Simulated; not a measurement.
# Bands by layer and vacuum level of monolayer HfBrN, part 2 of 4

Aim: the bands that angle-resolved photoemission would see on monolayer HfBrN, and the vacuum level.

DFT, r2SCAN, plane-wave PAW, default files, scalar-relativistic (the session's first sound run).

So far, gap on the k-mesh (eV): step 2 (the crystal that the slab is cut from) 2.48.

## (3) Relaxing the atoms

System of this step: HfBrN. The cell holds 6 atoms: 2 Br, 2 Hf and 2 N. Cell: a = 3.561 Å, b = 4.117 Å, c = 20.866 Å, α = 90.0°, β = 90.0°, γ = 90.0°. It derives from HfBrN. How the cell was made: sheets cut from a layered crystal; 1 sheet. Regions: L1, 1 atom (1 Br); L2, 1 atom (1 Hf); L3, 1 atom (1 N); in, 2 atoms (1 N and 1 Hf); rest, 1 atom (1 Br). Vacuum lies along c.

The cut or typed positions aren't at rest, and spectra shift with geometry, so the relaxation comes first. A dispersion term is on.

Input file input.yaml:

```yaml
crystal:
  lattice:
    - [3.5609, 0.0, 0.0]
    - [0.0, 4.1165, 0.0]
    - [0.0, 0.0, 20.8658184]
  atoms:
    - { symbol: Br, position: [0.5, 0.5, 0.640560468] }
    - { symbol: Hf, position: [0.0, 0.5, 0.541426604] }
    - { symbol: "N", position: [0.0, 0.0, 0.516984908] }
    - { symbol: "N", position: [0.5, 0.5, 0.483015092] }
    - { symbol: Hf, position: [0.5, 0.0, 0.458573396] }
    - { symbol: Br, position: [0.0, 0.0, 0.359439532] }
kpoints:
  mp_grid: { grid: [6, 6, 1] }
scf:
  occupations: { method: fermi_dirac, width: 0.02 }
  n_extra_bands: 8
hamiltonian:
  xc: r2scan
  pseudopotentials: { kind: paw }
  dispersion: d3bj
output:
  forces: true
  write_potential: true
  volumetric_format: []
relax:
  f_tol: 0.03
  max_steps: 45
  cell: { fix: [c, alpha, beta] }
```

Run with:

```
dft run input.yaml --threads 4 --pin off --max-ram 12288MiB --backend cpu --events-out ev --progress --plain --runs-dir out
```

Numbers of over 12 decimals in the logs are rounded to 6 here.

Output:

```text
Warning: the engine holds no damping parameters fitted to this dispersion correction and functional, so the run takes those fitted to r2scan beside the three-body term, which d3bj leaves out (hamiltonian.dispersion, under Limitations)
[...]
Crystal: 6 atoms, lattice volume = 305.860 Å³
Basis set: ecut = 500 eV, 7767 PW (Γ), exchange–correlation on 108×128×640 points (64 copies of the dense FFT grid, shifted against one another)
Bands: 46, of which v1, the nominal top of the filled ones, is band 38 counted from 1 (37 counted from 0)
Symmetry: 8 space group operations
[...]
k-points: 16 of 36
[...]
SCF iter   1: F=—  HF=-37833.318621 eV  |F-HF|=—  |Δ(HF+E_count)|=         —  Δρ=4.01e-3  dr2=5.02e-2  dr2_τ=3.12e-1  ethr=1.77e-3  ⟨swp⟩=9.1  Hψ=3386  notcnv=0
[...]
SCF iter   8: F=-37833.384248 eV  HF=-37833.384248 eV  |F-HF|=2.63e-8  |Δ(HF+E_count)|=   7.85e-7  Δρ=2.16e-6  dr2=1.94e-8  dr2_τ=1.22e-9  ethr=1.32e-10  ⟨swp⟩=9.6  Hψ=6470  notcnv=0
SCF 1 converged in 8 iterations: F = -37833.384248 eV  dr2 = 1.94e-8
[...]
relax step   1: F+E_penalty+E_count = -37833.38424768 eV  Δ(F+E_penalty+E_count) = +0.000e0 eV  max|allowed force component| = 5.052e-1 eV/Å  Δτ_max = 0.0000 Å  P = -0.425 GPa  Ω = 305.860 Å³  fix = [c, alpha, beta]  reactions: c -0.464 GPa  (8 SCF iters, dr2 threshold 1.00e-7 eV, accepted)
Crystal: 6 atoms, lattice volume = 304.775 Å³
Basis set: ecut = 500 eV, 7743 PW (Γ), exchange–correlation on 108×128×640 points (64 copies of the dense FFT grid, shifted against one another)
[...]
iter 1 solved again at ethr=4.44e-5 eV; its pass at ethr=3.10e-3 eV (dr2=3.38e-2 eV) is discarded
[...]
SCF iter   6: F=-37833.409986 eV  HF=-37833.409986 eV  |F-HF|=4.03e-7  |Δ(HF+E_count)|=   7.52e-6  Δρ=1.35e-5  dr2=5.12e-7  dr2_τ=8.80e-8  ethr=7.89e-10  ⟨swp⟩=11.0  Hψ=7363  notcnv=0
SCF 2 converged in 6 iterations: F = -37833.409986 eV  dr2 = 5.12e-7
relax step   2: F+E_penalty+E_count = -37833.40998569 eV  Δ(F+E_penalty+E_count) = -2.574e-2 eV  max|allowed force component| = 8.396e-2 eV/Å  Δτ_max = 0.0457 Å  P = +0.024 GPa  Ω = 304.775 Å³  energy of the carried Pulay correction = +7.922e-5 eV  fix = [c, alpha, beta]  reactions: c +0.133 GPa  (6 SCF iters, dr2 threshold 6.00e-7 eV, accepted)
Crystal: 6 atoms, lattice volume = 303.800 Å³
Basis set: ecut = 500 eV, 7727 PW (Γ), exchange–correlation on 108×128×640 points (64 copies of the dense FFT grid, shifted against one another)
[...]
SCF iter   6: F=-37833.410601 eV  HF=-37833.410601 eV  |F-HF|=6.02e-8  |Δ(HF+E_count)|=   7.48e-7  Δρ=4.57e-6  dr2=6.25e-8  dr2_τ=4.08e-9  ethr=5.80e-10  ⟨swp⟩=11.8  Hψ=6383  notcnv=0
SCF 3 converged in 6 iterations: F = -37833.410601 eV  dr2 = 6.25e-8
relax step   3: F+E_penalty+E_count = -37833.41060076 eV  Δ(F+E_penalty+E_count) = -6.151e-4 eV  max|allowed force component| = 7.249e-2 eV/Å  Δτ_max = 0.0235 Å  P = -0.038 GPa  Ω = 303.800 Å³  energy of the carried Pulay correction = +1.507e-4 eV  fix = [c, alpha, beta]  reactions: c -0.194 GPa  (6 SCF iters, dr2 threshold 4.41e-7 eV, accepted)
[...]
relax step   4: F+E_penalty+E_count = -37833.41141819 eV  Δ(F+E_penalty+E_count) = -8.174e-4 eV  max|allowed force component| = 9.345e-3 eV/Å  Δτ_max = 0.0123 Å  P = -0.001 GPa  Ω = 304.448 Å³  energy of the carried Pulay correction = +1.032e-4 eV  fix = [c, alpha, beta]  reactions: c -0.005 GPa  (5 SCF iters, dr2 threshold 3.28e-7 eV, accepted)
Basis set: ecut = 500 eV, 7735 PW (Γ), exchange–correlation on 108×120×640 points (64 copies of the dense FFT grid, shifted against one another)
[...]
SCF iter   1: F=—  HF=-37833.411502 eV  |F-HF|=—  |Δ(HF+E_count)|=         —  Δρ=1.06e-5  dr2=2.00e-7  dr2_τ=4.32e-8  ethr=1.30e-6  ⟨swp⟩=4.1  Hψ=5701  notcnv=0
eigensolver tolerance schedule: the retry pair's looser diagonalisation over-reported the residual by 4937.00 of it (diagonalisation noise at an unbounded share of the residual, at the tolerance the schedule requests for it); recorded, not acted on — ethr = c·dr2/N_el stays at c = 1.0e-1
[...]
SCF iter   2: F=—  HF=-37833.411332 eV  |F-HF|=—  |Δ(HF+E_count)|=   1.70e-4  Δρ=5.28e-6  dr2=5.68e-8  dr2_τ=1.51e-8  ethr=2.63e-10  ⟨swp⟩=4.1  Hψ=2362  notcnv=0
[...]
SCF iter   7: F=-37833.411332 eV  HF=-37833.411332 eV  |F-HF|=5.09e-11  |Δ(HF+E_count)|=    0.00e0  Δρ=2.68e-8  dr2=1.59e-12  dr2_τ=2.42e-13  ethr=1.00e-12  ⟨swp⟩=9.2  Hψ=4500  notcnv=0
SCF 5 converged in 7 iterations: F = -37833.411332 eV  dr2 = 1.59e-12
relax step   5: F+E_penalty+E_count = -37833.41133187 eV  Δ(F+E_penalty+E_count) = +8.631e-5 eV  max|allowed force component| = 9.086e-3 eV/Å  Δτ_max = 0.0000 Å  P = -0.000 GPa  Ω = 304.448 Å³  fix = [c, alpha, beta]  reactions: c -0.005 GPa  stress off target by 1.43e-2 GPa on what of the cell is left free  SCF on the basis re-selected at this cell (its energy is not comparable with the rows above)  (7 SCF iters)
basis re-selected at this cell: Δ(F+E_penalty+E_count) = +8.631e-5 eV, ΔP = +0.000 GPa vs the last step (what re-selecting the basis moved, of the pressure what is left beyond the Pulay correction that the steps carried, after the strain that the cell walked since its last selection, with what the two solves' SCF thresholds leave and, on support functions, any second-order correction that the steps lacked; it is no measure of the basis error at this ecutwfc). The dense FFT grid was sized anew with the basis: this SCF ran on 27×30×160 points, the steps before it on 27×32×160, so part of this shift can come from that change (see relax.cell in the input reference). [rest of the remark cut]
WARN: The output density's exchange-correlation potential varies sharply where the density is thin. Do not read a vacuum level from v_tot or v_xc, or from such a field of the output density. On a cell that repeats whose density bears no net charge and no dipole along the vacuum's axis use v_es (v_loc + v_h of the components); under efield.dipole_correction with no amplitude use v_es + v_field, which holds any externa [...]
SCF converged after 7 iterations
Free energy (F): -37833.411332 eV
[...]
Internal energy: -37833.411332 eV  (E = F + TS)
E sigma→0 (E₀):  -37833.411332 eV
Fermi energy:    1.016395 eV
[...]
--- Forces (eV/Å), atoms counted from 1 ---
  atom   1  Br     0.00000000     0.00000000    -0.00240116
  atom   2  Hf     0.00000000     0.00000000     0.00908620
  atom   3  N      0.00000000     0.00000000     0.00069286
  atom   4  N      0.00000000     0.00000000    -0.00069286
  atom   5  Hf     0.00000000    -0.00000000    -0.00908620
  atom   6  Br     0.00000000     0.00000000     0.00240116
  max |Σ_I F_I| component: 3.79e-29 eV/Å
--- Stress (GPa, compression-positive) ---
       -0.010993       0.000000       0.000000
        0.000000       0.014339       0.000000
        0.000000       0.000000      -0.004781
  P = ⅓ Tr σ = -0.0005 GPa (-0.005 kbar)
--- Band table (eV; the first three rows and the last of 16) ---
  k-point 0: bands = [... 34 lower, -2.0421, -1.6491, -0.9504, -0.2550, 2.2878, 3.4090, 3.7208, 4.6980, ... 4 higher]
  k-point 1: bands = [... 34 lower, -2.1401, -1.6334, -1.1939, -0.7471, 2.9678, 3.5900, 3.6228, 4.1304, ... 4 higher]
  k-point 2: bands = [... 34 lower, -2.0627, -1.7703, -1.5900, -1.4333, 3.4636, 3.4989, 3.8755, 4.1671, ... 4 higher]
  k-point 15: bands = [... 34 lower, -2.1926, -2.1926, -2.0005, -2.0005, 3.6782, 3.6782, 3.6886, 3.6886, ... 4 higher]
--- Relaxed structure (4 steps of the walk, 4 accepted, 1 SCFs on fresh bases) ---
  F+E_penalty+E_count = -37833.41133187 eV   max|allowed force component| = 9.086e-3 eV/Å   (the final SCF, on the basis selected at the relaxed cell)
  cell:  # Å, volume = 304.4484 Å³
    - [3.560506, 0.0, 0.0]
    - [0.0, 4.097948, 0.0]
    - [0.0, 0.0, 20.8658184]
  atoms:
    - { symbol: Br, position: [0.5, 0.5, 0.640875] }
    - { symbol: Hf, position: [0, 0.5, 0.541425] }
    - { symbol: N, position: [0, 0.0, 0.514462] }
    - { symbol: N, position: [0.5, 0.5, 0.485538] }
    - { symbol: Hf, position: [0.5, 0.0, 0.458575] }
    - { symbol: Br, position: [0, 0.0, 0.359125] }
```

Wall time 27 s (4 threads of Intel Xeon Platinum 8488C (Sapphire Rapids), shared host); peak memory 1.4 GiB.

The steps of the relaxation:

| step | energy less that of the first step (eV) | largest force component (eV/Å) | pressure (GPa) | volume (Å³) |
| --- | --- | --- | --- | --- |
| 1 | 0.0000 | 0.5052 | -0.43 | 305.86 |
| 2 | -0.0257 | 0.0840 | 0.02 | 304.78 |
| 3 | -0.0264 | 0.0725 | -0.04 | 303.80 |
| 4 | -0.0272 | 0.0093 | 0.00 | 304.45 |
| 5* | -0.0271 | 0.0091 | 0.00 | 304.45 |

Relaxation steps marked * repeat the geometry before them on a plane-wave basis chosen anew for their cell, so energy and pressure can jump there.

The run keeps the 8 symmetry operations that it works with, so distortions that break them were not tested.

| cell as run | before | after | change |
| --- | --- | --- | --- |
| a (Å) | 3.561 | 3.561 | -0.0 % |
| b (Å) | 4.117 | 4.098 | -0.5 % |

The atoms that moved most (Å, along periodic axes as changes of fractional coordinates times the final cell, across vacuum about the mean position):

| atom | dx | dy | dz | length |
| --- | --- | --- | --- | --- |
| N4 | 0.000 | 0.000 | 0.053 | 0.053 |
| N3 | 0.000 | 0.000 | -0.053 | 0.053 |
| Br6 | 0.000 | 0.000 | -0.007 | 0.007 |
| Br1 | 0.000 | 0.000 | 0.007 | 0.007 |

Final coordinates:

```cif
data_structure
_symmetry_space_group_name_H-M 'P 1'
_symmetry_Int_Tables_number 1
_cell_length_a 3.5605
_cell_length_b 4.0979
_cell_length_c 20.8658
_cell_angle_alpha 90.000
_cell_angle_beta 90.000
_cell_angle_gamma 90.000
_cell_volume 304.45
loop_
_atom_site_label
_atom_site_type_symbol
_atom_site_fract_x
_atom_site_fract_y
_atom_site_fract_z
_atom_site_occupancy
Br1 Br 0.50000 0.50000 0.64087 1
Hf2 Hf 0.00000 0.50000 0.54142 1
N3 N 0.00000 0.00000 0.51446 1
N4 N 0.50000 0.50000 0.48554 1
Hf5 Hf 0.50000 0.00000 0.45858 1
Br6 Br 0.00000 0.00000 0.35913 1
```

A gap read on the k-mesh alone can miss the band edges.

This step gave:

| Item | Value |
| --- | --- |
| free energy | -37833.4113 eV |
| Fermi energy | 1.016 eV |
| pressure | -4.78e-4 GPa |
| gap on the k-mesh | 2.543 eV |
| ionisation potential, upper face | 6.395 eV |
| upper vacuum level less the lowest empty level (Kohn–Sham affinity) | 3.853 eV |
| ionisation potential, lower face | 6.395 eV |

The relaxation ends with a largest force component of 0.0091 eV/Å.

## (4) Bands by layer

The main run: bands along the zone's path, the projected DOS and the planar potential.

Input file input.yaml:

```yaml
crystal:
  lattice:
    - [3.5605061153, 0.0, 0.0]
    - [0.0, 4.097948265, 0.0]
    - [0.0, 0.0, 20.8658184]
  atoms:
    - { symbol: Br, position: [0.5, 0.5, 0.6408747507] }
    - { symbol: Hf, position: [0.0, 0.5, 0.5414245508] }
    - { symbol: "N", position: [0.0, 0.0, 0.5144616283] }
    - { symbol: "N", position: [0.5, 0.5, 0.4855383717] }
    - { symbol: Hf, position: [0.5, 0.0, 0.4585754492] }
    - { symbol: Br, position: [0.0, 0.0, 0.3591252493] }
kpoints:
  mp_grid: { grid: [8, 6, 1] }
scf:
  occupations: { method: fermi_dirac, width: 0.02 }
  n_extra_bands: 9
hamiltonian:
  xc: r2scan
  pseudopotentials: { kind: paw }
output:
  forces: true
  write_potential: true
  volumetric_format: []
  efg: { contact_densities: true }
  dos:
    projected: true
    de: 0.05
    e_range: [-30, 12]
    method: { smearing: { sigma: 0.12, scheme: gaussian } }
  eigenstates:
    kpoints:
      - [0.5, 0.0, 0.0]
      - [0.45833333, 0.0, 0.0]
      - [0.41666667, 0.0, 0.0]
      - [0.375, 0.0, 0.0]
      - [0.33333333, 0.0, 0.0]
      - [0.29166667, 0.0, 0.0]
      # [... 40 more points ...]
      - [0.5, 0.08333333, 0.0]
      - [0.5, 0.04166667, 0.0]
    e_range: [-8.0, 6.0]
    unfold:
      supercell_matrix: [[1, 0, 0], [0, 1, 0], [0, 0, 1]]
      layers: { axis: 3, edges: [0.167424, 0.429975, 0.570025, 0.57085, 0.832576] }
```

Output:

```text
[...]
Crystal: 6 atoms, lattice volume = 304.448 Å³
Basis set: ecut = 500 eV, 7735 PW (Γ), exchange–correlation on 108×120×640 points (64 copies of the dense FFT grid, shifted against one another)
Bands: 47, of which v1, the nominal top of the filled ones, is band 38 counted from 1 (37 counted from 0)
Symmetry: 8 space group operations
[...]
k-points: 20 of 48
[...]
SCF iter   1: F=—  HF=-37832.806046 eV  |F-HF|=—  |Δ(HF+E_count)|=         —  Δρ=4.00e-3  dr2=4.70e-2  dr2_τ=3.22e-1  ethr=1.77e-3  ⟨swp⟩=9.5  Hψ=4370  notcnv=0
[...]
SCF iter   8: F=-37832.875739 eV  HF=-37832.875739 eV  |F-HF|=2.46e-8  |Δ(HF+E_count)|=   8.11e-7  Δρ=2.17e-6  dr2=1.89e-8  dr2_τ=1.12e-9  ethr=1.32e-10  ⟨swp⟩=19.2  Hψ=9194  notcnv=0
SCF 1 converged in 8 iterations: F = -37832.875739 eV  dr2 = 1.89e-8
[...]
NSCF: frozen V_eff on 48 k-points
[...]
SCF converged after 8 iterations
Free energy (F): -37832.875739 eV
[...]
Internal energy: -37832.875739 eV  (E = F + TS)
E sigma→0 (E₀):  -37832.875739 eV
Fermi energy:    1.016396 eV
[...]
--- Forces (eV/Å), atoms counted from 1 ---
  atom   1  Br     0.00000000     0.00000000     0.03130690
  atom   2  Hf     0.00000000     0.00000000     0.01961631
  atom   3  N      0.00000000     0.00000000     0.00292119
  atom   4  N      0.00000000     0.00000000    -0.00292119
  atom   5  Hf     0.00000000     0.00000000    -0.01961631
  atom   6  Br     0.00000000     0.00000000    -0.03130690
  max |Σ_I F_I| component: 0.00e0 eV/Å
[...]
atom   1  Br V_zz =   -11.249398   η = 0.1509   by run symmetry: allowed
            electrostatic potential = -4901.109719 V   contact ρ = 292999.035007 e/Å³
  atom   2  Hf V_zz =   +24.991467   η = 0.5017   by run symmetry: allowed
            electrostatic potential = -14165.315647 V   contact ρ = 7525052.129994 e/Å³
  atom   3  N  V_zz =    +0.629812   η = 0.9150   by run symmetry: allowed
            electrostatic potential = -507.411250 V   contact ρ = 1411.277966 e/Å³
  atom   4  N  V_zz =    +0.629812   η = 0.9150   by run symmetry: allowed
            electrostatic potential = -507.411250 V   contact ρ = 1411.277966 e/Å³
  atom   5  Hf V_zz =   +24.991467   η = 0.5017   by run symmetry: allowed
            electrostatic potential = -14165.315647 V   contact ρ = 7525052.129994 e/Å³
  atom   6  Br V_zz =   -11.249398   η = 0.1509   by run symmetry: allowed
            electrostatic potential = -4901.109719 V   contact ρ = 292999.035007 e/Å³
--- Band table (eV; the first three rows and the last of 20) ---
  k-point 0: bands = [... 34 lower, -2.0427, -1.6497, -0.9508, -0.2551, 2.2879, 3.4089, 3.7208, 4.6981, ... 5 higher]
  k-point 1: bands = [... 34 lower, -2.1406, -1.6341, -1.1944, -0.7472, 2.9679, 3.5899, 3.6228, 4.1305, ... 5 higher]
  k-point 2: bands = [... 34 lower, -2.0631, -1.7706, -1.5906, -1.4339, 3.4636, 3.4989, 3.8756, 4.1672, ... 5 higher]
  k-point 19: bands = [... 34 lower, -2.1930, -2.1930, -2.0006, -2.0006, 3.6782, 3.6782, 3.6887, 3.6887, ... 5 higher]
```

Elapsed: 17 s, on 4 threads; peak memory 1.5 GiB; 62 s of CPU time.

This step gave:

- free energy: -37832.8757 eV
- ionisation potential, upper face: 6.396 eV
- ionisation potential, lower face: 6.396 eV

A(k,E), total over k along the path and E. Zero: valence-band maximum.

Values in eV⁻¹, 12 rows by 16 columns, each cell a mean:
```
4.1 3.0 2.5 1.7 1.6 1.3 1.7 2.8 3.1 1.4 0.6 0.3 0.4 1.8 3.3 4.2
1.5 1.9 1.5 1.7 1.9 2.8 3.3 2.3 2.1 2.6 3.2 3.6 3.6 3.1 2.4 1.4
0.1 0.1 0.5 1.0 1.0 0.6 0.1 0.2 0.2 0.2 0.2 0.1 0.1 0.2 0.1 0.1
0.0 0.0 0.1 0.1 0.1 0.1 0.1 0.0 0.0 0.0 0.0 0.0 0.0 0.1 0.0 0.0
0.0 0.0 0.1 0.1 0.1 0.1 0.0 0.0 0.0 0.0 0.0 0.0 0.0 0.1 0.1 0.0
0.1 0.1 0.2 1.0 1.1 0.6 0.1 0.1 0.1 0.1 0.1 0.1 0.1 0.2 0.2 0.1
3.5 3.0 2.1 1.6 2.0 2.4 2.6 2.1 1.6 0.6 0.6 0.4 1.3 2.0 3.0 3.6
1.0 2.6 4.1 5.0 4.4 3.3 2.1 2.0 2.5 4.1 3.5 3.9 3.1 2.2 1.2 0.6
4.7 2.3 1.6 0.6 0.7 1.9 3.3 3.4 3.1 3.4 5.1 3.7 3.6 3.7 4.3 5.2
2.5 3.8 3.4 2.8 2.8 2.8 2.8 3.8 4.4 2.4 0.8 1.8 1.8 2.0 2.4 2.2
0.2 0.1 0.4 1.0 1.0 1.0 1.0 0.7 0.3 1.4 1.9 1.7 1.8 1.9 1.0 0.3
0.0 0.0 0.0 0.1 0.1 0.1 0.1 0.1 0.1 0.1 0.1 0.3 0.3 0.1 0.1 0.0
```
Columns: k along the path (Å⁻¹) from 0 to 3.30 (not evenly spaced); rows upwards: E (eV) from -6.43 to 5.25.

A(k,E), top over k along the path and E. Zero: valence-band maximum.

Values in eV⁻¹, 12 rows by 16 columns, each cell a mean:
```
0.57 0.43 0.41 0.35 0.34 0.24 0.27 0.41 0.47 0.22 0.11 0.06 0.06 0.27 0.50 0.58
0.18 0.23 0.22 0.41 0.47 0.54 0.58 0.44 0.38 0.44 0.53 0.54 0.53 0.44 0.30 0.17
0.01 0.01 0.03 0.05 0.06 0.04 0.03 0.04 0.04 0.03 0.03 0.02 0.02 0.03 0.01 0.01
0.01 0.01 0.01 0.01 0.01 0.01 0.01 0.01 0.01 0.01 0.01 0.01 0.01 0.01 0.01 0.01
0.01 0.01 0.01 0.01 0.02 0.01 0.01 0.01 0.01 0.01 0.01 0.01 0.01 0.01 0.01 0.01
0.03 0.03 0.03 0.07 0.08 0.05 0.03 0.03 0.03 0.02 0.02 0.01 0.01 0.02 0.02 0.03
0.93 0.83 0.40 0.47 0.70 0.76 0.87 0.84 0.65 0.16 0.12 0.08 0.12 0.15 0.58 0.91
0.23 0.56 1.39 1.90 1.63 1.25 0.66 0.61 0.83 1.31 0.85 0.80 0.85 0.88 0.48 0.16
0.87 0.65 0.64 0.14 0.16 0.50 0.95 1.00 0.90 0.96 1.58 1.18 1.08 0.99 1.03 1.03
0.83 0.85 0.45 0.31 0.30 0.33 0.35 0.46 0.56 0.46 0.28 0.72 0.71 0.64 0.61 0.73
0.08 0.03 0.07 0.16 0.15 0.12 0.11 0.08 0.04 0.10 0.13 0.15 0.17 0.26 0.25 0.11
0.01 0.01 0.01 0.01 0.01 0.01 0.01 0.01 0.01 0.01 0.01 0.03 0.03 0.02 0.01 0.01
```
Columns: k along the path (Å⁻¹) from 0 to 3.30 (not evenly spaced); rows upwards: E (eV) from -6.43 to 5.25.

A(k,E), middle over k along the path and E. Zero: valence-band maximum.

Ten even steps from '_' (0.02 eV⁻¹) to '@' (4.40 eV⁻¹), each cell a mean:
```
==****++++--::--::__..::::--++++--________________--++======
@@**::::::::..__..::::..----========----::..__..::====##@@@@
::--++==::::::::::--==%%++::......::::--==%%@@%%==--++==::::
______..--..__......--....----------====--..__..----..______
__________::::....::________________________________________
____________..::..__________________________________________
____________________________________________________________
____________________________________________________________
____________________________________________________________
______________::..__________________________________________
__________..::..::--..______________________________________
__....::--::::......--::________________________--******--__
**++====--..__________::--::......::::--::::::++--____..==**
____..----::::............::::::::----==++##**--..__________
..--==::::::--------::....______..::..__..--==--::..........
##==..______________..--==--........--++++--::--====----++%%
==**##**--::::::::----====##@@##****++::..........::++%%**==
..::--==************++++====**@@##::______________..........
________..::....__________::::..::++++..__________::--::....
____________....::::::::::__________..++++==--==++--________
__________________________________________::::..____________
____________________________________________________________
```
Columns: k along the path (Å⁻¹) from 0 to 3.30 (not evenly spaced); rows upwards: E (eV) from -6.43 to 5.25.

[end of part 2 of 4]

[Logs are printed without paths, hosts, clocks, repeated set-up lines and the standing remarks that a program may print on its own settings, such as how far it seeks lower states.]

[Hosts, paths, dates, database ids (printed as entryN), source tags and the programs' standing remarks are cut or masked in the printed files.]

[Maps of the electrostatic potential energy from the program leave out the sawtooth potential of an applied field or a dipole correction, so their vacuum need not be flat; work functions include it.]
